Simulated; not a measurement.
# V_O in LaOF (R-3m), charge +1, part 2 of 2

Aim: the structure, spin and electronic states of V_O in LaOF (R-3m) with charge +1. The model is a cell of 36 host atoms with 1 O taken out.

Plane-wave PAW DFT, PBEsol; relaxation and single points of a defect supercell at fixed charge in a uniform background.

So far: The structure; Relaxing the atoms, PBEsol.

### 3. Single point

Level of this step: plane-wave PAW DFT, PBEsol; single point of a charged defect supercell on the structure relaxed with PBEsol.

Defect states can disperse in a cell of this size, so the energy is taken again at a 2×2×2 shifted mesh, on the relaxed structure. This run also reports how far each state near the gap is spread, and the spin density at the nuclei.

The sampling is now a 2×2×2 shifted mesh.

The input, qp1_M1.point/input.yaml:

```yaml
crystal:
  checkpoint: "../qp1_M1.relax.run"
  host: checkpoint
total_charge: 1
basis:
  ecutwfc: 420
  xc_grid: 2
hamiltonian:
  xc: pbesol
kpoints:
  mp_grid: { grid: [2, 2, 2], shift: [0.5, 0.5, 0.5] }
magnetization:
  spin_polarized: true
  initial_magnetization: 1
  spin_locking: { lock_magnetization: hard }
scf:
  occupations: { method: fermi_dirac, width: 0.01 }
  max_iter: 60
output:
  forces: true
  eigenvalues: true
  charged_corrections:
    epsilon: [3.78, 3.78, 3.47]
    static_epsilon: [15.02, 15.02, 13.46]
    defect_position: [0.688649, 0.459099, 0.868105]
  eigenstates: { localisation: true }
  populations: true
  efg: {}
checkpoint:
  read: "../qp1_M1.relax.run"
  write: "../qp1_M1.point.run"
  compress: false
  write_wavefunctions: false
  write_every: 100000
```

Command:

```bash
> dft run input.yaml --threads 2 --pin off --max-ram 3768MiB --backend cpu --events-out ev --progress --plain --runs-dir out
```

Numbers of over 12 decimals in the logs are rounded to 6 here.

Log:

```text
[...]
crystal.checkpoint: the structure is that of <dir>, a `relax` run, at its step 7: its result, under pbesol at a charge of 1 e; 35 atoms read, 0 with a starting moment; crystal.structure_sha256 for this input is
La: projections on atomic orbitals take those of the free atom [Kr 4d10] 4f0 5s2 5p6 5d1 6s2, of charge +0.00 (hamiltonian.pseudopotentials.projection_atoms); the dataset's partial waves leave at most 1.9e-5 of an orbital's norm unspanned inside its sphere
La: output.efg is read without spin–orbit coupling, which moves field gradients at and beside such atoms by some per cent and up to a factor of two; PAW files take it under magnetization.noncollinear and magnetization.spin_orbit
[...]
Crystal: 35 atoms, lattice volume = 559.829 Å³
Basis set: ecut = 420 eV, 10937 PW (Γ), exchange–correlation on 108×162×96 points (8 copies of the dense FFT grid, shifted against one another)
Bands: 176, of which v1, the nominal top of the filled ones, is band 141 counted from 1 (140 counted from 0)
Symmetry: 1 space group operations
[...]
k-points: 4 of 8 (time reversal used)
[...]
Stability of the state it starts from, as read at its close in the collinear treatment: not read negative (Ritz values of 1 − χ₀K, real part plus size of imaginary part, from 1.0 to 1.2, by its mixing steps under no symmetry); [...]
Starting moments: Σ|m| = 1 μB on 35 of 35 sites; this step starts from the density that it was given
[...]
iter 1 solved again at ethr=6.30e-6 eV; its pass at ethr=3.10e-3 eV (dr2=1.77e-2 eV) is discarded
[...]
SCF iter   9: F=-89793.178273 eV  HF=-89793.178272 eV  |F-HF|=2.60e-8  |Δ(HF+E_count)|=   1.27e-7  Δρ=1.22e-6 (↑1.17e-6 ↓1.22e-6)  dr2=4.45e-8  dr2_m=1.67e-10  M=1.000 μB ∫|m|=1.025 μB  ethr=3.56e-11  ⟨swp⟩=17.4  Hψ=7057  notcnv=0
SCF 1 converged in 9 iterations: F = -89793.178273 eV  dr2 = 4.45e-8
[...]
SCF converged after 9 iterations
[...]
Magnetization: 1.0000 μB (141.0000 up, 140.0000 down)
Absolute magnetization: 1.0256 μB (∫|ρ↑−ρ↓|, with the PAW one-centre terms)
[...]
Per-site moments (μB) at R_I (Å): [(0.000616756, 0.978730), (0.000756473, 0.974278), (-5.2023175568813644e-5, 0.975027), [... 32 left out ...]
Free energy (F): -89793.178273 eV
[...]
Internal energy: -89793.178273 eV  (E = F + TS)
E sigma→0 (E₀):  -89793.178273 eV
Fermi energy:    11.816621 (↑ 11.922062, ↓ 10.291016) eV
[...]
--- Forces (eV/Å), atoms counted from 1 ---
  atom   1  La    -0.14338631    -0.09321953     0.03537682
  atom   2  La     0.08932389     0.02131864    -0.03582209
  [... 5 atoms left out ...]
  atom   8  La     0.06902085     0.14634100    -0.07328825
  [... 1 atom left out ...]
  atom  10  O      0.06664554     0.07156183     0.05739146
  atom  11  F      0.00077455     0.05103673     0.02155103
  [... 8 atoms left out ...]
  atom  20  La    -0.01674884    -0.06481505     0.00019384
  [... 1 atom left out ...]
  atom  22  O      0.13507706     0.13912866     0.04219567
  [... 2 atoms left out ...]
  atom  25  La    -0.09608508    -0.05505671    -0.06849386
  atom  26  La     0.14784484    -0.04865895    -0.05470379
  atom  27  O      0.05373659     0.10079491     0.07674189
  atom  28  F      0.05212172    -0.01349950     0.06342061
  [... 5 atoms left out ...]
  atom  34  F     -0.01528734     0.01602063     0.02609179
  [... 1 atom left out ...]
  max |Σ_I F_I| component: 5.09e-5 eV/Å
--- PAW observables at the nuclei: V_zz in 10²¹ V/m², potentials from the cell's mean, atoms counted from 1 ---
  [... 14 lines on atoms farther from the defect left out ...]
  atom   8  La V_zz =   +14.824167   η = 0.1923   by run symmetry: allowed
            electrostatic potential = -9876.510078 V   contact ρ = 2244021.933714 e/Å³   contact ρ_s (e/Å³): all electrons +2.770323, valence +2.825174
  [... 2 lines on atoms farther from the defect left out ...]
  atom  10  O  V_zz =    -0.986616   η = 0.3558   by run symmetry: allowed
[...]
atom  11  F  V_zz =    +0.725694   η = 0.7127   by run symmetry: allowed
[...]
atom  20  La V_zz =   +13.436196   η = 0.2150   by run symmetry: allowed
[...]
atom  22  O  V_zz =    -1.091179   η = 0.1383   by run symmetry: allowed
[...]
atom  25  La V_zz =   +12.396143   η = 0.1445   by run symmetry: allowed
[...]
atom  26  La V_zz =   +13.338841   η = 0.3906   by run symmetry: allowed
[...]
atom  27  O  V_zz =    -0.912128   η = 0.3669   by run symmetry: allowed
[...]
atom  28  F  V_zz =    +0.938811   η = 0.4665   by run symmetry: allowed
[...]
atom  34  F  V_zz =    +0.743052   η = 0.5102   by run symmetry: allowed
[...]
F Makov-Payne    = n/a  (the rows are of the electrons' constant alone; dft place-levels tells what screens the charge)
[...]
--- Band table (eV; the first three rows and the last of 8) ---
[...]
[... further k-points left out ...]
--- Löwdin populations: 35 sites ---
  site symbol       q [e]    m [muB]
     0     La      9.9826     0.0032
     1     La      9.9861     0.0052
  [... 5 atoms left out ...]
     7     La     10.0755     0.2270
  [... 1 atom left out ...]
     9      O      6.5228    -0.0024
    10      F      7.3991     0.0021
  [... 8 atoms left out ...]
    19     La     10.0588     0.2162
  [... 1 atom left out ...]
    21      O      6.5254    -0.0028
  [... 2 atoms left out ...]
    24     La     10.0477     0.2234
    25     La     10.0660     0.2240
    26      O      6.5216    -0.0022
    27      F      7.3900     0.0087
  [... 5 atoms left out ...]
    33      F      7.3958     0.0022
  [... 1 atom left out ...]
  spilling = 0.002154 (of n_electrons = 281.000000)
```

The job ended after 2 min (2 threads of Arm Neoverse V2, shared host; peak memory 1.7 GiB).

Under PBEsol at a 2×2×2 shifted mesh the largest force component on this structure is 0.16 eV/Å, so it isn't at rest in these settings.

States next to the filling edge at the first k-point, on the run's own zero (eigenstates.tsv). The participation number counts the atoms that a state is spread over, of 35; bands count from 0.

| spin | band | energy (eV) | occupation | participation | largest share on | share |
| --- | --- | --- | --- | --- | --- | --- |
| down | 134 | 7.755 | 1.00 | 13.2 | O4 | 0.13 |
| down | 135 | 7.806 | 1.00 | 9.7 | O16 | 0.22 |
| down | 136 | 7.829 | 1.00 | 13.4 | O10 | 0.11 |
| down | 137 | 7.872 | 1.00 | 10.6 | O33 | 0.20 |
| down | 138 | 7.949 | 1.00 | 12.2 | O10 | 0.15 |
| down | 139 | 8.166 | 1.00 | 12.0 | O33 | 0.15 |
| down | 140 | 12.376 | 0.00 | 10.5 | La8 | 0.15 |
| down | 141 | 12.688 | 0.00 | 25.5 | La13 | 0.06 |
| down | 142 | 12.797 | 0.00 | 24.2 | La8 | 0.08 |
| down | 143 | 12.887 | 0.00 | 23.1 | La26 | 0.07 |
| down | 144 | 12.925 | 0.00 | 22.9 | La7 | 0.07 |
| up | 135 | 7.804 | 1.00 | 9.8 | O16 | 0.21 |
| up | 136 | 7.826 | 1.00 | 13.5 | O16 | 0.11 |
| up | 137 | 7.870 | 1.00 | 10.4 | O33 | 0.21 |
| up | 138 | 7.947 | 1.00 | 12.1 | O10 | 0.15 |
| up | 139 | 8.163 | 1.00 | 12.0 | O33 | 0.15 |
| up | 140 | 11.222 | 1.00 | 9.1 | La8 | 0.16 |
| up | 141 | 12.632 | 0.00 | 25.6 | La8 | 0.07 |
| up | 142 | 12.696 | 0.00 | 21.6 | La8 | 0.11 |
| up | 143 | 12.796 | 0.00 | 20.0 | La26 | 0.10 |
| up | 144 | 12.868 | 0.00 | 24.3 | La26 | 0.06 |
| up | 145 | 12.981 | 0.00 | 21.4 | La20 | 0.08 |

Under PBEsol at the first k-point of a 2×2×2 shifted mesh, the highest filled state is spin up, spread over 9 of 35 atoms, and the lowest empty one, 1.15 eV above it, is spin down, spread over 10 of 35 atoms.

Valence electrons by atom (Löwdin), nearest atoms first, with the excess over far atoms of the same element, which can also hold differences between inequivalent host sites (the log counts sites from 0):

| atom | distance from the centre (Å) | electrons | excess |
| --- | --- | --- | --- |
| La8 | 2.50 | 10.076 | 0.088 |
| La26 | 2.50 | 10.066 | 0.079 |
| La20 | 2.51 | 10.059 | 0.072 |
| La25 | 2.52 | 10.048 | 0.061 |
| F28 | 2.76 | 7.390 | 0.004 |
| F11 | 2.77 | 7.399 | 0.013 |
| O22 | 2.78 | 6.525 | 0.018 |
| F34 | 2.79 | 7.396 | 0.010 |

The largest moments in the atoms' spheres: La25 0.04, La26 0.04, La8 0.04, La20 0.04, F17 0.01, F28 0.01 μB.

Isotropic hyperfine couplings from the contact spin densities (Fermi contact term with core polarisation, no dipolar part), the largest:

| atom | isotope | distance from the centre (Å) | contact spin density (e/Å³) | A (MHz) |
| --- | --- | --- | --- | --- |
| La8 | 139La | 2.50 | 2.77 | 261.2 |
| La26 | 139La | 2.50 | 2.66 | 250.9 |
| La20 | 139La | 2.51 | 2.50 | 235.6 |
| La25 | 139La | 2.52 | 2.31 | 217.7 |
| F17 | 19F | 4.95 | 0.190 | 118.5 |
| F28 | 19F | 2.76 | 0.166 | 103.6 |
| F5 | 19F | 4.95 | 0.0874 | 54.5 |
| F11 | 19F | 2.77 | 0.0605 | 37.7 |
| F34 | 19F | 2.79 | 0.0599 | 37.4 |
| La2 | 139La | 4.67 | 0.175 | 16.5 |

From the caveats of place-levels on the PBEsol run of this state at a 2×2×2 shifted mesh, each cut to its opening words:

- charge +1 (1 μB): how wide its charge is, is not read beside other atoms or cores, and a band state would take no correction
- charge +1 (1 μB): its displacements don't fall off away from the defect: farther atoms stand 0.026 Å off the host's places

### 4. Results

| Item | Value |
| --- | --- |
| charge | +1 |
| total moment | 1.00 μB, locked in the input |
| energy gained in the first finished relaxation of this state as set up | 1.17 eV, from the randomly displaced start |
| largest displacement from the ideal sites | 0.15 Å |
| atoms nearest to the centre | La 2.50, La 2.50, La 2.51, La 2.52, F 2.76, F 2.77, O 2.78, F 2.79, O 2.79, O 2.81 Å |
| correction by place-levels, image charge and alignment (PBEsol) | -0.04 eV |
| highest filled state at the first k-point | spin up, spread over 9 of 35 atoms |
| lowest empty state at the first k-point | 1.15 eV above it, spin down, spread over 10 of 35 atoms |

In words: At charge +1 the cell relaxes by 1.17 eV from its start (a figure that depends in part on that start) in its first finished relaxation; after the last one (PBEsol) atoms stand up to 0.15 Å from the ideal sites; at the first k-point the highest filled state is spread over 9 of 35 atoms and the lowest empty one lies 1.15 eV above it. place-levels (PBEsol) holds charge +1 at 1 μB, and puts (+2/+1) at 2.75 eV and (+1/0) at 3.68 eV above the valence top, with a gap of 4.21 eV. The energy fell by 1.172 eV from the randomly displaced start; against the sites as typed, La25 ends farthest off, by 0.15 Å, once the mean shift is taken out. Keep in mind: the images are only 7.1 Å apart; PBEsol makes the gap too small and tends to spread out bound carriers; spin–orbit coupling, which can matter with heavy atoms, is left out; force components of up to 0.16 eV/Å remain in a run at the final settings.

[Logs are printed without paths, hosts, clocks, repeated set-up lines and the standing remarks that a program may print on its own settings, such as how far it seeks lower states.]

[Hosts, paths, dates, database ids (printed as entryN), source tags and the programs' standing remarks are cut or masked in the printed files.]

[A defect's name tells the site on which it was built; relaxed atoms can leave that site.]

[For some hosts the program warned that the k-mesh of the response run may be too coarse for force constants and the static dielectric constant; such warnings are not shown here.]
